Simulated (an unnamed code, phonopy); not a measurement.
# Calculated records

```xyz
4
Lattice="3.089 0.000 0.000 -1.544 2.675 0.000 0.000 0.000 4.943" Properties=species:S:1:pos:R:3 pbc="T T T" subject="Grüneisen parameters and expansion of AlN (P6_3mc)" method="DFT LDA, scalar-relativistic, plane waves, PAW" program="unnamed code and phonopy 4.10.0" settings_of_one_run="cutoff 420 eV, 9×9×6 k-mesh, fixed occupations, 3×3×2 q-mesh" cost="14 runs, 8.6 min in all on 4 threads of Arm Neoverse V2, shared host (the runs of this entry)" notes="The database entry behind the starting cell differs from later determinations by our own check (inner coordinate u about 0.002 short). The program’s warnings: phonon interpolation lacks quadrupole term." volume_expansion_coefficient_at_300_k="9.02 1e-6/K" isothermal_bulk_modulus_at_300_k="204.2 GPa" c_p_at_300_k="15.20 J/mol-atom/K" grueneisen_parameter_at_300_k="0.753" mean_mode_grueneisen_parameter_at_300_k="0.735"
Al    0.000    1.783   -0.005
Al    1.544    0.892    2.467
N     0.000    1.783    1.883
N     1.544    0.892    4.355
```

[Logs are printed without paths, hosts, clocks, repeated set-up lines and the standing remarks that a program may print on its own settings, such as how far it seeks lower states.]

[Hosts, paths, dates, database ids (printed as entryN), source tags and the programs' standing remarks are cut or masked in the printed files.]

[A step with changed settings may run another functional than the one named; its input shows which.]
